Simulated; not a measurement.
# V_B-H3 (0) in a 64-atom cell of BP (F-43m), part 2 of 2

Aim: the structure, spin and electronic states of V_B-H3 in BP (F-43m) with charge 0. The model is a cell of 64 host atoms with 1 B taken out and 3 H put in.

Plane-wave PAW DFT, r2SCAN; relaxation and single points of a defect supercell.

So far. Step 2 (Geometry, r2SCAN): Neighbours of the added atoms: H64: P8 1.39, H65 1.54, H66 1.54 Å; H65: P31 1.39, H64 1.54, H66 1.54 Å; H66: P46 1.39, H64 1.54, H65 1.54 Å.

**3. Single point**

Level of this step: plane-wave PAW DFT, r2SCAN; single point of a neutral defect supercell on the structure relaxed with r2SCAN.

The relaxed structure is kept and the sampling changed to a 2×2×2 shifted mesh. This run also reports how far each state near the gap is spread.

The sampling is now a 2×2×2 shifted mesh.

q0.point/input.yaml

```yaml
crystal:
  checkpoint: "../q0.relax_smeared.run"
  host: checkpoint
basis:
  ecutwfc: 500
  xc_grid: 2
hamiltonian:
  xc: r2scan
kpoints:
  mp_grid: { grid: [2, 2, 2], shift: [0.5, 0.5, 0.5] }
scf:
  occupations: { method: fermi_dirac, width: 0.01 }
  max_iter: 100
output:
  forces: true
  eigenvalues: true
  charged_corrections:
    epsilon: 9.31
    static_epsilon: 9.42
    defect_position: [0.5, 0.5, 0.5]
  eigenstates: { localisation: true }
  populations: true
  band_densities: [{ bands: [v1, v1] }, { bands: [c1, c1] }]
  write_density: true
  write_potential: true
  volumetric_format: npy
  elf: true
checkpoint:
  read: "../q0.relax_smeared.run"
  write: "../q0.point.run"
  compress: false
  write_wavefunctions: false
  write_every: 100000
```

On the command line:

```sh
dft run input.yaml --threads 4 --pin off --max-ram 9420MiB --backend cpu --events-out ev --progress --plain --runs-dir out
```

Numbers of over 12 decimals in the logs are rounded to 6 here.

The program printed:

```text
[...]
crystal.checkpoint: the structure is that of <dir>, a `relax` run, at its step 8: its result, under r2scan at a charge of 0 e; 66 atoms read, 0 with a starting moment; crystal.structure_sha256 for this input is
[...]
Crystal: 66 atoms, lattice volume = 746.904 Å³
Basis set: ecut = 500 eV, 18949 PW (Γ), exchange–correlation on 144×144×144 points (8 copies of the dense FFT grid, shifted against one another)
Bands: 194, of which v1, the nominal top of the filled ones, is band 128 counted from 1 (127 counted from 0)
Symmetry: 1 space group operations
[...]
k-points: 4 of 8 (time reversal used)
[...]
SCF iter   6: F=-29222.047943 eV  HF=-29222.047943 eV  |F-HF|=8.04e-9  |Δ(HF+E_count)|=   5.36e-7  Δρ=2.10e-6  dr2=3.83e-8  dr2_τ=3.73e-9  ethr=3.91e-11  ⟨swp⟩=14.0  Hψ=5950  notcnv=0
SCF 1 converged in 6 iterations: F = -29222.047943 eV  dr2 = 3.83e-8
[...]
SCF converged after 6 iterations
Free energy (F): -29222.047943 eV
[...]
Internal energy: -29222.047943 eV  (E = F + TS)
E sigma→0 (E₀):  -29222.047943 eV
Fermi energy:    10.113227 eV
[...]
--- Forces (eV/Å), atoms counted from 1 ---
  atom   1  B     -0.00298683     0.00317973     0.00306031
  atom   2  B      0.00260215     0.00400097    -0.01069367
  [... 5 atoms left out ...]
  atom   8  P     -0.06612695     0.13189296     0.06644674
  [... 22 atoms left out ...]
  atom  31  P     -0.06716247     0.06724658     0.13300933
  [... 14 atoms left out ...]
  atom  46  P     -0.13356254     0.06748078     0.06720850
  [... 3 atoms left out ...]
  atom  50  B     -0.02883237     0.03095511     0.03040349
  atom  51  B     -0.03071449     0.02997957     0.02899915
  [... 1 atom left out ...]
  atom  53  P     -0.11587085     0.11568578     0.11573805
  [... 5 atoms left out ...]
  atom  59  B     -0.02912776     0.03080306     0.02965166
  [... 4 atoms left out ...]
  atom  64  H      0.18067942     0.13934222    -0.18040681
  atom  65  H      0.18010557    -0.18033650     0.13941846
  atom  66  H     -0.13957332    -0.17990063    -0.17990180
  max |Σ_I F_I| component: 2.97e-3 eV/Å
--- Band table (eV) ---
[...]
[... further k-points left out ...]
--- Löwdin populations: 66 sites ---
  site symbol       q [e]
     0      B      3.6865
     1      B      3.6878
  [... 5 atoms left out ...]
     7      P      4.2856
  [... 22 atoms left out ...]
    30      P      4.2861
  [... 14 atoms left out ...]
    45      P      4.2863
  [... 3 atoms left out ...]
    49      B      3.6837
    50      B      3.6837
  [... 1 atom left out ...]
    52      P      4.6443
  [... 5 atoms left out ...]
    58      B      3.6837
  [... 4 atoms left out ...]
    63      H      1.0145
    64      H      1.0145
    65      H      1.0145
  spilling = 0.008567 (of n_electrons = 256.000000)
--- Band densities, each state counted as filled ---
  window                                       electrons  max residual (eV)  cut levels
  bands: [v1, v1]                               2.000000             3.0e-9           0
  bands: [c1, c1]                               2.000000             2.7e-4           0
```

Elapsed: 69 s, on 4 threads of Arm Neoverse V1, shared host; peak memory 3.6 GiB; 4.6 min of CPU time.

Under r2SCAN at a 2×2×2 shifted mesh the largest force component on this structure is 0.18 eV/Å, so it isn't at rest in these settings.

States next to the filling edge at the first k-point, on the run's own zero (eigenstates.tsv). The participation number counts the atoms that a state is spread over, of 66; bands count from 0.

```
spin  band  energy (eV)  occupation  participation  largest share on  share
both   122        7.749        2.00           47.4                B1   0.05
both   123        7.893        2.00           55.3               B26   0.02
both   124        7.951        2.00           57.4               P56   0.03
both   125        8.411        2.00           50.8               P53   0.06
both   126        8.686        2.00           63.2               B50   0.02
both   127        9.297        2.00           14.1               P53   0.23
both   128       10.930        0.00           60.7                P8   0.03
both   129       11.092        0.00           62.1                B2   0.02
both   130       11.105        0.00           60.9                B4   0.02
both   131       11.511        0.00           63.6               P13   0.02
both   132       11.556        0.00           64.2               P60   0.02
```

Under r2SCAN at the first k-point of a 2×2×2 shifted mesh, the highest filled state is spread over 14 of 66 atoms, and the lowest empty one, 1.63 eV above it, is spread over 61 of 66 atoms.

Valence electrons by atom (Löwdin), nearest atoms first, with the excess over far atoms of the same element, which can also hold differences between inequivalent host sites (the log counts sites from 0):

```
atom  distance from the centre (Å)  electrons  excess
 H66                          0.89      1.015       -
 H65                          0.89      1.015       -
 H64                          0.89      1.014       -
 P53                          2.03      4.644   0.406
 P46                          2.18      4.286   0.048
 P31                          2.18      4.286   0.048
  P8                          2.19      4.286   0.047
 B59                          3.21      3.684  -0.008
```

Smooth density of the highest filled band in the ac plane at fractional y = 0.500, through the centre, with atoms of B and H within 0.45 Å of it.

Ten steps, logarithmic in the rise over the least value, from '_' (0.000 Å⁻³) to '@' (0.077 Å⁻³), each cell a mean:
```
++**++--::..________....__....____________..--==--
++++++--::::....__......__......______......::::::
--====--------::......______....____..::::::....::
::::--====++==::..________________..::::::::..__..
....::==++**++::....______________..::--::..______
__..::--++++====--::____....________........______
____..::----++**==::..::::::::::..__..----::..____
____......--++++--::------------::__..------::..__
__..........::::::--==++========::..__..::::::..__
........______..--==++++==----::..____........____
..::....______::==++++==::..::::::....____________
....________..::======::::==******==::____________
....________..::--==--..++##%%@@%%**--________....
........____..::--==----**%%@@@@@@**--__..........
__......____..::----::--##%%@@@@%%++..::--::..____
____________..::::::..::**##%%%%**--==++==::..____
________............__..==++**++--++##**--..______
______..::::..::..____..::--::..==****++++==--::..
____..::::::::--::....________::==++==##%%##++--..
__....::::..::----::..______..::--::==##%%##**==..
::::......__..::::::..______..::::__--**####++--..
==--....______......__________..____::==++++----==
++--....____________________________..::--::::++**
====--::..____________..__________________..--++**
```
Columns run along a (9.1 Å), rows up along c (9.1 Å). Atoms in or near the plane, at fractional coordinates: B at (0.00, 0.00), B at (0.24, 0.25), B at (0.00, 0.50), B at (0.25, 0.75), B at (0.50, 0.00), B at (0.75, 0.25), B at (0.75, 0.76), H at (0.46, 0.42), H at (0.58, 0.54).

Smooth density of the lowest empty band in the ac plane at fractional y = 0.500, through the centre, with atoms of B and H within 0.45 Å of it.

Ten steps, logarithmic in the rise over the least value, from '_' (0.02 × 1e-2 Å⁻³) to '@' (1.60 × 1e-2 Å⁻³), each cell a mean:
```
@@@@##++--====--__--##%%@@@@%%**----====::..++##%%
%%%%**==========::--**%%%%%%##++========--..==##%%
**++====++++++++======++**++====++++++====----++**
----==++**++++**++++==--::--==++++++++++++====----
--==++++****++******++======++++****++==++++==----
====++++++++==####****++++++++****##**==++++++====
--====++******######****++++++****######****++====
__..--++****##%%####**++------++**##%%####**++==::
::::--==++**######**++--::::::::++**####****++==--
##**++====++******++==++**####++--==******++==++**
%%%%##==--++****++--++##%%@@@@%%==--++++==--++##%%
%%@@%%==::==++++--::**%%@@@@@@%%==--====--::++%%%%
%%@@##==--++++==::::##@@@@@@%%**----====--__++%%%%
%%##**====++++++--::##@@@@%%**====++++==--::==**%%
++++====++******++--++####++==++++++++++========++
::--==++******##**++--------==++****++++++++==--::
--====++++**######**++----==++++****++++++++++==--
======++++++**######**++====++++++++====++++++====
----====++==++######**++========++++++++++++++====
::::--==++++********++==::::--==++++++++++++++==--
--::::====++++****++==----::::--++++++++++++++==--
****++----==++++++==++**##**++======++++++++++++**
%%%%##==::--====----**%%%%%%##++----======--++##%%
%%@@%%++::--==--__--##%%%%%%%%**::--====--::++##%%
```
Columns run along a (9.1 Å), rows up along c (9.1 Å). Atoms in or near the plane, at fractional coordinates: B at (0.00, 0.00), B at (0.24, 0.25), B at (0.00, 0.50), B at (0.25, 0.75), B at (0.50, 0.00), B at (0.75, 0.25), B at (0.75, 0.76), H at (0.46, 0.42), H at (0.58, 0.54).

ELF in the ac plane at fractional y = 0.500, through the centre, with atoms of B and H within 0.45 Å of it. It is the smooth field of the valence electrons, not physical close to the nuclei.

Ten even steps from '_' (0.02) to '@' (0.91), each cell a mean:
```
..==##++::______..++##++..::****--..______--****::
**####**--......--++####****%%##==::....::==**%%**
++******++++==++++******++********++====++++******
::--==**%%##**####**==--::::==++####****%%##++--::
__..--**##++--++##**--..____::==####----####++::__
____::++**::__::**++::______..--**++____==**==..__
____::++##--..--**++::______..--****::::++##==..__
..::--**%%##++####**--..____..--++##****%%##++--..
==++++******++****++==::__..==========++******++==
**####**==--::::--====--..--%%%%++::..::--++######
--**##++::______..::----..==@@@@**..____..==####++
__--**==..__________....__::####--________::++++..
..++##++::________..--==--..----::..______--****::
**##%%**--......::++%%@@##--==++++--....::==##%%**
++******++++------++%%@@##--++##**++====++++****++
::--==**####******====++--::==**####****####++--::
__..--**##**--****==::..____::==####====####==..__
____::++**::__--**==..______..--**++____==**--..__
____::**##--__==##++::______..==****....**##==..__
..::==**%%##++##%%**==::....::++####****%%%%++--..
====++**##**++******++++====++++****++**####**++==
**####++==--::--==**####****##**++--::::==++**####
--**##++::______::++##**--++##**--..____..--**##++
__--**==..______..==**--__..++++::________::++++..
```
Columns run along a (9.1 Å), rows up along c (9.1 Å). Atoms in or near the plane, at fractional coordinates: B at (0.00, 0.00), B at (0.24, 0.25), B at (0.00, 0.50), B at (0.25, 0.75), B at (0.50, 0.00), B at (0.75, 0.25), B at (0.75, 0.76), H at (0.46, 0.42), H at (0.58, 0.54).

**4. What came out**

```json
{"charge": "0", "total moment": "none, the run has no spin polarisation", "energy gained in the first finished relaxation of this state as set up": "5.13 eV, from the start as set up", "largest displacement from the places given at the start": "0.45 Å", "atoms nearest to the centre": "H 0.89, H 0.89, H 0.89, P 2.03, P 2.18, P 2.18, P 2.19 Å", "highest filled state at the first k-point": "spread over 14 of 66 atoms", "lowest empty state at the first k-point": "1.63 eV above it, spread over 61 of 66 atoms"}
```

In words: At charge 0 the cell relaxes by 5.13 eV from its start (a figure that depends in part on that start) in its first finished relaxation; after the last one (r2SCAN) atoms stand up to 0.45 Å from the places given at the start; at the first k-point the highest filled state is spread over 14 of 66 atoms and the lowest empty one lies 1.63 eV above it. place-levels (r2SCAN) holds charge 0 at 0 μB (lowest) and 2 μB (1.59 eV over the lowest). The energy fell by 5.129 eV from the randomly displaced start; against the sites as typed, H66 ends farthest off, by 0.45 Å, once the mean shift is taken out. Keep in mind: r2SCAN makes the gap too small and tends to spread out bound carriers; force components of up to 0.18 eV/Å remain in a run at the final settings.

[Logs are printed without paths, hosts, clocks, repeated set-up lines and the standing remarks that a program may print on its own settings, such as how far it seeks lower states.]

[Hosts, paths, dates, database ids (printed as entryN), source tags and the programs' standing remarks are cut or masked in the printed files.]

[A defect's name tells the site on which it was built; relaxed atoms can leave that site.]

[For some hosts the program warned that the k-mesh of the response run may be too coarse for force constants and the static dielectric constant; such warnings are not shown here.]
